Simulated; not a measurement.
# Sc_i (4-fold void) in MgSc2S4 (Fd-3m), charge +1, part 2 of 2

One charge state (+1) of a self-interstitial in MgSc2S4 (Fd-3m), run in a cell of 56 host atoms with 1 Sc put in.

Plane-wave PAW DFT, PBEsol; relaxation and single points of a defect supercell at fixed charge in a uniform background.

So far: Starting point; Geometry, PBEsol.

**3. Levels and charges at this geometry**

Level of this step: plane-wave PAW DFT, PBEsol; single point of a charged defect supercell on the structure relaxed with PBEsol.

The relaxed structure is kept and the sampling changed to a 2×2×2 shifted mesh. This run also reports how far each state near the gap is spread, and the spin density at the nuclei.

The sampling is now a 2×2×2 shifted mesh.

File qp1_M2.point/input.yaml:

```yaml
crystal:
  checkpoint: "../qp1_M2.relax.run"
  host: checkpoint
total_charge: 1
basis:
  ecutwfc: 420
  xc_grid: 2
hamiltonian:
  xc: pbesol
kpoints:
  mp_grid: { grid: [2, 2, 2], shift: [0.5, 0.5, 0.5] }
magnetization:
  spin_polarized: true
  initial_magnetization: 2
  spin_locking: { lock_magnetization: hard }
scf:
  occupations: { method: fermi_dirac, width: 0.01 }
  max_iter: 60
output:
  forces: true
  eigenvalues: true
  charged_corrections:
    epsilon: 6.61
    static_epsilon: 15.67
    defect_position: [0.161988, 0.125, 0.088012]
  eigenstates: { localisation: true }
  populations: true
  efg: {}
  band_densities: [{ bands: [v1, v1] }, { bands: [c1, c1] }]
  write_density: true
  write_potential: true
  volumetric_format: npy
  elf: true
checkpoint:
  read: "../qp1_M2.relax.run"
  write: "../qp1_M2.point.run"
  compress: false
  write_wavefunctions: false
  write_every: 100000
```

The run is started by

```
$ dft run input.yaml --threads 4 --pin off --max-ram 14131MiB --backend cpu --events-out ev --progress --plain --runs-dir out
```

Numbers of over 12 decimals in the logs are rounded to 6 here.

The program printed:

```text
[...]
crystal.checkpoint: the structure is that of <dir>, a `relax` run, at its step 6: its result, under pbesol at a charge of 1 e; 57 atoms read, 0 with a starting moment; crystal.structure_sha256 for this input is
[...]
Crystal: 57 atoms, lattice volume = 1184.527 Å³
Basis set: ecut = 420 eV, 23031 PW (Γ), exchange–correlation on 144×144×144 points (8 copies of the dense FFT grid, shifted against one another)
Bands: 287, of which v1, the nominal top of the filled ones, is band 229 counted from 1 (228 counted from 0)
Symmetry: 1 space group operations
[...]
k-points: 4 of 8 (time reversal used)
[...]
Stability of the state it starts from, as read at its close in the collinear treatment: not read negative (Ritz values of 1 − χ₀K, real part plus size of imaginary part, from 0.98 to 1.1, by its mixing steps under no symmetry); [...]
Starting moments: Σ|m| = 2 μB on 57 of 57 sites; this step starts from the density that it was given
[...]
iter 1 solved again at ethr=3.05e-6 eV; its pass at ethr=3.10e-3 eV (dr2=1.40e-2 eV) is discarded
SCF iter   1: F=—  HF=-79616.768691 eV  |F-HF|=—  |Δ(HF+E_count)|=         —  Δρ=8.15e-4 (↑8.15e-4 ↓3.13e-4)  dr2=1.35e-2  dr2_m=1.94e-3  M=2.000 μB ∫|m|=2.119 μB  β_m=0.30  ethr=3.05e-6  ⟨swp⟩=5.0  Hψ=14906  notcnv=0
[...]
spin=Collinear: Kerker preconditioning applied to the charge; magnetization (m = ρ↑ − ρ↓) channel mixes plain (no charge-response kernel on spin).
SCF iter   2: F=—  HF=-79616.769128 eV  |F-HF|=—  |Δ(HF+E_count)|=   4.37e-4  Δρ=5.98e-4 (↑5.98e-4 ↓2.37e-4)  dr2=7.82e-3  dr2_m=1.07e-3  M=2.000 μB ∫|m|=2.118 μB  β_m=0.65  ethr=2.95e-6  ⟨swp⟩=2.0  Hψ=2717  notcnv=0
[...]
SCF iter  11: F=-79616.770644 eV  HF=-79616.770644 eV  |F-HF|=2.48e-8  |Δ(HF+E_count)|=   1.70e-9  Δρ=6.54e-7 (↑6.54e-7 ↓4.71e-7)  dr2=3.76e-8  dr2_m=3.88e-10  M=2.000 μB ∫|m|=2.116 μB  ethr=2.18e-11  ⟨swp⟩=8.6  Hψ=13425  notcnv=0
SCF 1 converged in 11 iterations: F = -79616.770644 eV  dr2 = 3.76e-8
[...]
SCF converged after 11 iterations
[...]
Magnetization: 2.0000 μB (230.0000 up, 228.0000 down)
Absolute magnetization: 2.1165 μB (∫|ρ↑−ρ↓|, with the PAW one-centre terms)
[...]
Per-site moments (μB) at R_I (Å): [(0.009196, 0.931792), (0.00321042, 0.998101), (0.00349752, 0.997760), [... 54 left out ...]
Free energy (F): -79616.770644 eV
[...]
Internal energy: -79616.759476 eV  (E = F + TS)
E sigma→0 (E₀):  -79616.765060 eV
Entropy (-TS):   -0.011168 eV (-0.196 meV/atom)
Fermi energy:    7.885771 (↑ 7.967025, ↓ 6.957974) eV
[...]
--- Forces (eV/Å), atoms counted from 1 ---
  atom   1  Mg     0.01487250    -0.00863465    -0.02506867
  atom   2  Mg     0.01394136     0.00566535    -0.00064445
  [... 2 atoms left out ...]
  atom   5  Mg    -0.00034931     0.01462490     0.00721078
  [... 11 atoms left out ...]
  atom  17  Sc     0.00718654    -0.02860470    -0.01505373
  [... 7 atoms left out ...]
  atom  25  S     -0.02575652     0.01922479     0.01746331
  [... 9 atoms left out ...]
  atom  35  S      0.01446209    -0.01242284    -0.01463549
  [... 1 atom left out ...]
  atom  37  S     -0.01633368    -0.02123333    -0.00450964
  [... 8 atoms left out ...]
  atom  46  S      0.01835020     0.01094000     0.01889664
  [... 2 atoms left out ...]
  atom  49  S      0.00406658     0.00816041     0.02049649
  [... 3 atoms left out ...]
  atom  53  S     -0.01360345    -0.00952927    -0.01981581
  [... 3 atoms left out ...]
  atom  57  Sc    -0.00376057    -0.00470310     0.01710763
  max |Σ_I F_I| component: 1.09e-6 eV/Å
--- PAW observables at the nuclei: V_zz in 10²¹ V/m², potentials from the cell's mean, atoms counted from 1 ---
  atom   1  Mg V_zz =    -2.810461   η = 0.0722   by run symmetry: allowed
            electrostatic potential = -1100.747278 V   contact ρ = 7763.989988 e/Å³   contact ρ_s (e/Å³): all electrons +0.263742, valence +0.263802
  [... 6 lines on atoms farther from the defect left out ...]
  atom   5  Mg V_zz =    -2.798251   η = 0.0314   by run symmetry: allowed
[...]
atom  17  Sc V_zz =    -0.932250   η = 0.3520   by run symmetry: allowed
[...]
atom  25  S  V_zz =    +3.073938   η = 0.7607   by run symmetry: allowed
[...]
atom  35  S  V_zz =    +3.088124   η = 0.7649   by run symmetry: allowed
[...]
atom  37  S  V_zz =    +3.128621   η = 0.7161   by run symmetry: allowed
[...]
atom  46  S  V_zz =    +3.120241   η = 0.7015   by run symmetry: allowed
[...]
atom  49  S  V_zz =    +3.089852   η = 0.7067   by run symmetry: allowed
[...]
atom  53  S  V_zz =    +3.118266   η = 0.7014   by run symmetry: allowed
[...]
atom  57  Sc V_zz =    -0.867821   η = 0.3825   by run symmetry: allowed
[...]
--- Charged-cell corrections in eV (Makov–Payne, q = +1.000 e, ε = 6.610 of the electrons, 15.670 with the ions) ---
[...]
E_corr1          = +0.292086  (monopole, q²α_M/2εL)
  F Makov-Payne    = n/a  (the rows are of the electrons' constant alone; dft place-levels tells what screens the charge)
[...]
--- Band table (eV; the first three rows and the last of 8) ---
[...]
[... further k-points left out ...]
--- Löwdin populations: 57 sites ---
  site symbol       q [e]    m [muB]
     0     Mg      8.5363     0.0041
     1     Mg      8.5581     0.0057
  [... 2 atoms left out ...]
     4     Mg      8.5363     0.0041
  [... 11 atoms left out ...]
    16     Sc     10.2118     0.1317
  [... 7 atoms left out ...]
    24      S      6.6320    -0.0016
  [... 9 atoms left out ...]
    34      S      6.6353    -0.0014
  [... 1 atom left out ...]
    36      S      6.6377    -0.0006
  [... 8 atoms left out ...]
    45      S      6.6367    -0.0005
  [... 2 atoms left out ...]
    48      S      6.6311    -0.0010
  [... 3 atoms left out ...]
    52      S      6.6352    -0.0005
  [... 3 atoms left out ...]
    56     Sc     10.4595     0.5301
  spilling = 0.005109 (of n_electrons = 458.000000)
--- Band densities, each state counted as filled ---
  window                                       electrons  max residual (eV)  cut levels
  bands: [v1, v1]                    1.000000 + 1.000000             1.0e-4           0
  bands: [c1, c1]                    1.000000 + 1.000000             1.3e-4           0
```

Wall time 4.5 min (4 threads of Arm Neoverse V1, shared host); peak memory 6.4 GiB; 17 min of CPU time.

Under PBEsol at a 2×2×2 shifted mesh the largest force component on this structure is 0.05 eV/Å.

From eigenstates.tsv, first k-point; energies on the run's zero. The participation number counts the atoms that a state is spread over, of 57; bands count from 0.

```tsv
spin	band	energy (eV)	occupation	participation	largest share on	share
down	222	5.636	1.00	28.8	S32	0.07
down	223	5.643	1.00	28.2	S32	0.07
down	224	5.684	1.00	15.9	S52	0.10
down	225	5.805	1.00	32.1	S42	0.05
down	226	6.040	1.00	36.1	S32	0.04
down	227	6.044	1.00	36.0	S32	0.04
down	228	7.812	0.00	21.7	Sc57	0.15
down	229	8.074	0.00	24.4	Sc57	0.10
down	230	8.088	0.00	25.6	Sc57	0.10
down	231	8.334	0.00	29.9	Sc22	0.06
down	232	8.341	0.00	30.2	Sc12	0.06
up	224	5.678	1.00	15.8	S52	0.10
up	225	5.798	1.00	32.0	S42	0.05
up	226	6.033	1.00	36.1	S32	0.04
up	227	6.037	1.00	36.0	S32	0.04
up	228	7.562	1.00	12.7	Sc57	0.24
up	229	7.955	0.77	20.4	Sc57	0.14
up	230	7.980	0.22	20.7	Sc57	0.13
up	231	8.284	0.00	29.1	Sc22	0.06
up	232	8.294	0.00	29.7	Sc19	0.06
up	233	8.384	0.00	31.3	Sc12	0.09
up	234	8.546	0.00	24.9	Sc21	0.07
```

Löwdin populations of the atoms near the centre, and their excess over far atoms of the same element, which can also hold differences between inequivalent host sites (the log counts sites from 0):

```tsv
atom	distance from the centre (Å)	electrons	excess
Sc57	0.54	10.459	0.288
S49	2.27	6.631	-0.061
S25	2.27	6.632	-0.060
S53	2.68	6.635	-0.056
S46	2.68	6.637	-0.055
Mg5	2.82	8.536	-0.022
Mg1	2.83	8.536	-0.022
S37	3.04	6.638	-0.054
```

The largest moments in the atoms' spheres: Sc57 0.32, Sc11 0.09, Sc9 0.08, Sc17 0.07, Sc10 0.07, Sc19 0.07 μB.

Contact couplings A = (2/3) μ0 ge μB gN μN ρs / (2S h), for each element's most abundant magnetic isotope:

```tsv
atom	isotope	distance from the centre (Å)	contact spin density (e/Å³)	A (MHz)
Mg1	25Mg	2.83	0.264	-5.4
Mg5	25Mg	2.82	0.262	-5.3
Sc11	45Sc	4.92	-0.0633	-5.1
Sc9	45Sc	4.91	-0.0518	-4.2
Sc17	45Sc	3.17	-0.0462	-3.7
Sc10	45Sc	5.32	-0.0462	-3.7
Sc14	45Sc	3.50	-0.0423	-3.4
Sc19	45Sc	4.28	-0.0416	-3.4
Sc15	45Sc	4.04	-0.0416	-3.3
Sc21	45Sc	3.49	-0.0397	-3.2
```

Spin density in the ac plane at fractional y = 0.125, through the centre, with atoms of Sc and S within 0.45 Å of it.

Values in e/Å³, 13 rows by 16 columns, each cell a mean:
```
0.00 0.00 0.00 0.00 0.01 0.02 0.01 0.01 0.00 0.00 0.00 0.00 0.00 0.00 0.00 0.00
0.00 0.00 0.00 0.00 0.00 0.03 0.04 0.01 0.00 0.00 0.00 0.00 0.00 0.00 0.00 0.00
0.00 0.00 0.00 0.00 0.01 0.01 0.01 0.01 0.00 0.00 0.00 0.00 0.00 0.00 0.00 0.00
0.01 0.01 0.00 0.01 0.00 0.00 0.00 0.00 0.00 0.00 0.00 0.00 0.00 0.00 0.00 0.00
0.00 0.03 0.04 0.01 0.00 0.00 0.00 0.00 0.00 0.00 0.00 0.00 0.00 0.00 0.00 0.00
0.00 0.02 0.02 0.01 0.00 0.00 0.00 0.00 0.00 0.00 0.00 0.00 0.00 0.00 0.00 0.00
0.00 0.00 0.00 0.00 0.00 0.00 0.00 0.00 0.00 0.00 0.00 0.00 0.00 0.01 0.00 0.00
0.00 0.00 0.00 0.00 0.00 0.00 0.00 0.00 0.00 0.00 0.00 0.00 0.01 0.02 0.03 0.01
0.00 0.00 0.00 0.00 0.00 0.00 0.00 0.00 0.00 0.00 0.00 0.00 0.00 0.03 0.03 0.01
0.01 0.00 0.00 0.01 0.00 0.00 0.00 0.00 0.00 0.00 0.00 0.00 0.01 0.01 0.00 0.01
0.01 0.05 0.07 0.03 0.01 0.00 0.00 0.00 0.01 0.03 0.02 0.01 0.00 0.00 0.00 0.00
0.01 0.11 0.14 0.02 0.00 0.00 0.00 0.00 0.00 0.03 0.04 0.01 0.00 0.00 0.00 0.00
0.02 0.02 0.01 0.01 0.01 0.00 0.00 0.00 0.00 0.00 0.01 0.01 0.00 0.00 0.00 0.00
```
Columns run along a (10.6 Å), rows up along c (10.6 Å). Atoms in or near the plane, at fractional coordinates: Sc at (0.13, 0.63), Sc at (0.63, 0.13), Sc at (0.37, 0.88), Sc at (0.88, 0.37), S at (0.37, 0.12), S at (0.88, 0.61), S at (0.37, 0.64), S at (0.88, 0.13), S at (0.12, 0.37), S at (0.62, 0.88), S at (0.13, 0.88), S at (0.64, 0.37), Sc at (0.13, 0.12).

Electrostatic potential energy in the ac plane at fractional y = 0.125, through the centre, with atoms of Sc and S within 0.45 Å of it. With pseudopotentials it is smooth inside the atoms' cores, unlike the true potential.

Ten even steps from '_' (-47 eV) to '@' (11 eV), each cell a mean:
```
@@@@%%%%##%%@@@@@@%%######%%@@@@@@%%####%%@@@@@@@@@@@@@@@@@@
@@%%++----++%%@@%%**--::--**%%@@##==----++@@@@@@@@@@@@@@@@@@
@@##--------**%%##==______==##%%**::==----%%@@@@@@@@@@@@@@@@
@@%%==------##%%%%++..__..++%%%%##------++%%@@@@@@@@@@@@@@@@
@@@@##**++##@@@@%%##**++**##@@@@@@%%####%%@@@@@@@@@@@@@@@@@@
@@@@@@%%%%@@@@@@@@@@%%%%%%@@@@@@@@@@@@@@@@@@@@@@@@@@@@@@@@@@
@@@@%%####%%%%@@@@%%####%%@@@@@@@@@@@@@@@@@@@@@@@@@@%%@@@@@@
@@##++::::==##%%%%++----==##@@@@@@@@@@@@@@@@@@@@%%**==++##@@
%%**::____..**%%%%==--==::**@@@@@@@@@@@@@@@@@@@@##------==%%
%%##--____::**%%%%++------##@@@@@@@@@@@@@@@@@@@@##------==%%
@@%%**++++**%%@@@@%%####%%@@@@@@@@@@@@@@@@@@@@@@%%**==++##@@
@@@@%%%%%%%%@@@@@@@@@@@@@@@@@@@@@@@@@@@@@@@@@@@@@@%%%%%%@@@@
@@@@%%%%%%%%@@@@@@@@@@@@@@@@@@@@@@@@@@@@@@@@@@@@%%######%%@@
@@%%**----**%%@@@@@@@@@@@@@@@@@@@@##++==**%%@@%%**==::--**%%
%%##--------##@@@@@@@@@@@@@@@@@@%%==------**%%%%==______==##
@@##--------##@@@@@@@@@@@@@@@@@@%%==------**%%%%++..__..==##
@@@@##++++##@@@@@@@@@@@@@@@@@@@@@@##++==++%%@@%%##**==++##%%
@@@@@@%%%%@@@@@@@@@@@@@@@@@@@@@@@@@@%%%%%%@@@@@@@@%%%%%%@@@@
@@@@%%####%%%%@@@@@@%%%%%%@@@@@@@@%%####%%@@@@@@@@%%##%%@@@@
@@##++::::++##%%@@##==--==##@@@@##++::::==##%%@@##==----**%%
%%**::____..**%%%%==--==::++%%%%**::____..**%%%%++::==--==%%
%%##--____::**%%%%++----::++%%%%##--____::**%%%%**------++%%
@@%%**++++**%%@@@@%%**++**%%@@@@%%**++++**%%@@@@%%##++**%%@@
@@@@%%%%%%%%@@@@@@@@%%%%%%@@@@@@@@%%%%%%%%@@@@@@@@@@@@@@@@@@
```
Columns run along a (10.6 Å; values clipped at the 3rd and 97th percentile), rows up along c (10.6 Å). Atoms in or near the plane, at fractional coordinates: Sc at (0.13, 0.63), Sc at (0.63, 0.13), Sc at (0.37, 0.88), Sc at (0.88, 0.37), S at (0.37, 0.12), S at (0.88, 0.61), S at (0.37, 0.64), S at (0.88, 0.13), S at (0.12, 0.37), S at (0.62, 0.88), S at (0.13, 0.88), S at (0.64, 0.37), Sc at (0.13, 0.12).

ELF in the ac plane at fractional y = 0.125, through the centre, with atoms of Sc and S within 0.45 Å of it. It is the smooth field of the valence electrons, not physical close to the nuclei.

Ten even steps from '_' (0.01) to '@' (0.87), each cell a mean:
```
--**%%%%%%%%##--....::--::__..==##@@@@@@@@##::____::--::....
**@@@@####@@@@**..==######--..**@@%%**##@@%%++..__________::
%%@@%%::..##@@**::##**::**##::##@@**..--%%@@##--__________--
##@@%%++==%%@@**..**##++##**::##@@%%**##@@@@##--__________::
==%%@@@@@@@@%%==__..==**++....==%%@@@@@@@@%%==..__________..
..--++****++--::::--====--::....--**####**--....::==++==::..
..__..::::..__::**%%@@@@@@%%==..__..::::..__..--##@@@@%%##++
--..**####**::--%%@@##**%%@@##--____________--##@@@@@@@@@@%%
====##==--##====@@@@--..**@@%%++..________..++%%@@%%--==@@@@
==--##****##----@@@@##**%%@@%%++..__________==%%@@##::==%%@@
--..--****--..::##@@@@@@@@@@**::____________::**@@@@@@@@@@%%
::..::::::::....::++**####++::__..--++==--....::++##%%####==
::++%%%%@@%%**::____..::::..__::++%%@@%%%%**--....::--::....
++@@@@%%%%@@@@**::__________::++@@@@@@@@@@@@**..--######==..
**@@%%::::##@@%%==__________--##@@@@++::**@@##::****::**##::
**@@%%==--%%@@##--__________::**@@@@++::**@@##::++##++##**..
==%%@@@@@@@@%%++..____..______==%%@@@@@@@@@@**....++**++::__
::==********==::..--++++==::....==########**--..::::----::..
::....::::......==##%%@@@@##==..__..::--......==##%%@@@@%%++
::..**####**::::##@@%%%%@@@@%%::..**####**..::##@@@@##%%@@%%
::--##==--##==::%%@@==..++@@%%----%%==--%%==::%%@@++__--%%%%
::--##**++##--::%%@@**--**@@%%--::%%****%%--::%%@@##==**@@%%
::..--++++--..::##@@@@@@@@@@**::__--++**--__..**@@@@@@@@@@##
..::::::::::....--++####**++::..::--==----....::++##%%##**--
```
Columns run along a (10.6 Å), rows up along c (10.6 Å). Atoms in or near the plane, at fractional coordinates: Sc at (0.13, 0.63), Sc at (0.63, 0.13), Sc at (0.37, 0.88), Sc at (0.88, 0.37), S at (0.37, 0.12), S at (0.88, 0.61), S at (0.37, 0.64), S at (0.88, 0.13), S at (0.12, 0.37), S at (0.62, 0.88), S at (0.13, 0.88), S at (0.64, 0.37), Sc at (0.13, 0.12).

**4. What came out**

* charge: +1
* total moment: 2.00 μB, locked in the input
* energy over the lowest state of this charge, uncorrected: 0.18 eV
* energy gained in the first finished relaxation of this state as set up: 3.27 eV, from the start as set up
* largest displacement from the places given at the start: 0.54 Å
* neighbours of Sc57: S 2.62, S 2.62, S 2.63, S 2.63, S 2.63, S 2.63 Å
* states at the filling edge: filled in part

In words: At charge +1 the cell relaxes by 3.27 eV from its start (a figure that depends in part on that start) in its first finished relaxation; after the last one (PBEsol) atoms stand up to 0.54 Å from the places given at the start. Another run of this charge, with another spin or start, lies 0.18 eV lower under PBEsol at a 2×2×2 shifted mesh, a margin that sampling or further relaxation can turn. The energy fell by 3.268 eV from the randomly displaced start; against the sites as typed, Sc57 ends farthest off, by 0.54 Å, once the mean shift is taken out. Under PBEsol at a 2×2×2 shifted mesh, some levels at the filling edge are filled in part, under a smearing of 0.01 eV. What this leaves open: PBEsol makes the gap too small and tends to spread out bound carriers.

[Logs are printed without paths, hosts, clocks, repeated set-up lines and the standing remarks that a program may print on its own settings, such as how far it seeks lower states.]

[Hosts, paths, dates, database ids (printed as entryN), source tags and the programs' standing remarks are cut or masked in the printed files.]

[A defect's name tells the site on which it was built; relaxed atoms can leave that site.]

[For some hosts the program warned that the k-mesh of the response run may be too coarse for force constants and the static dielectric constant; such warnings are not shown here.]
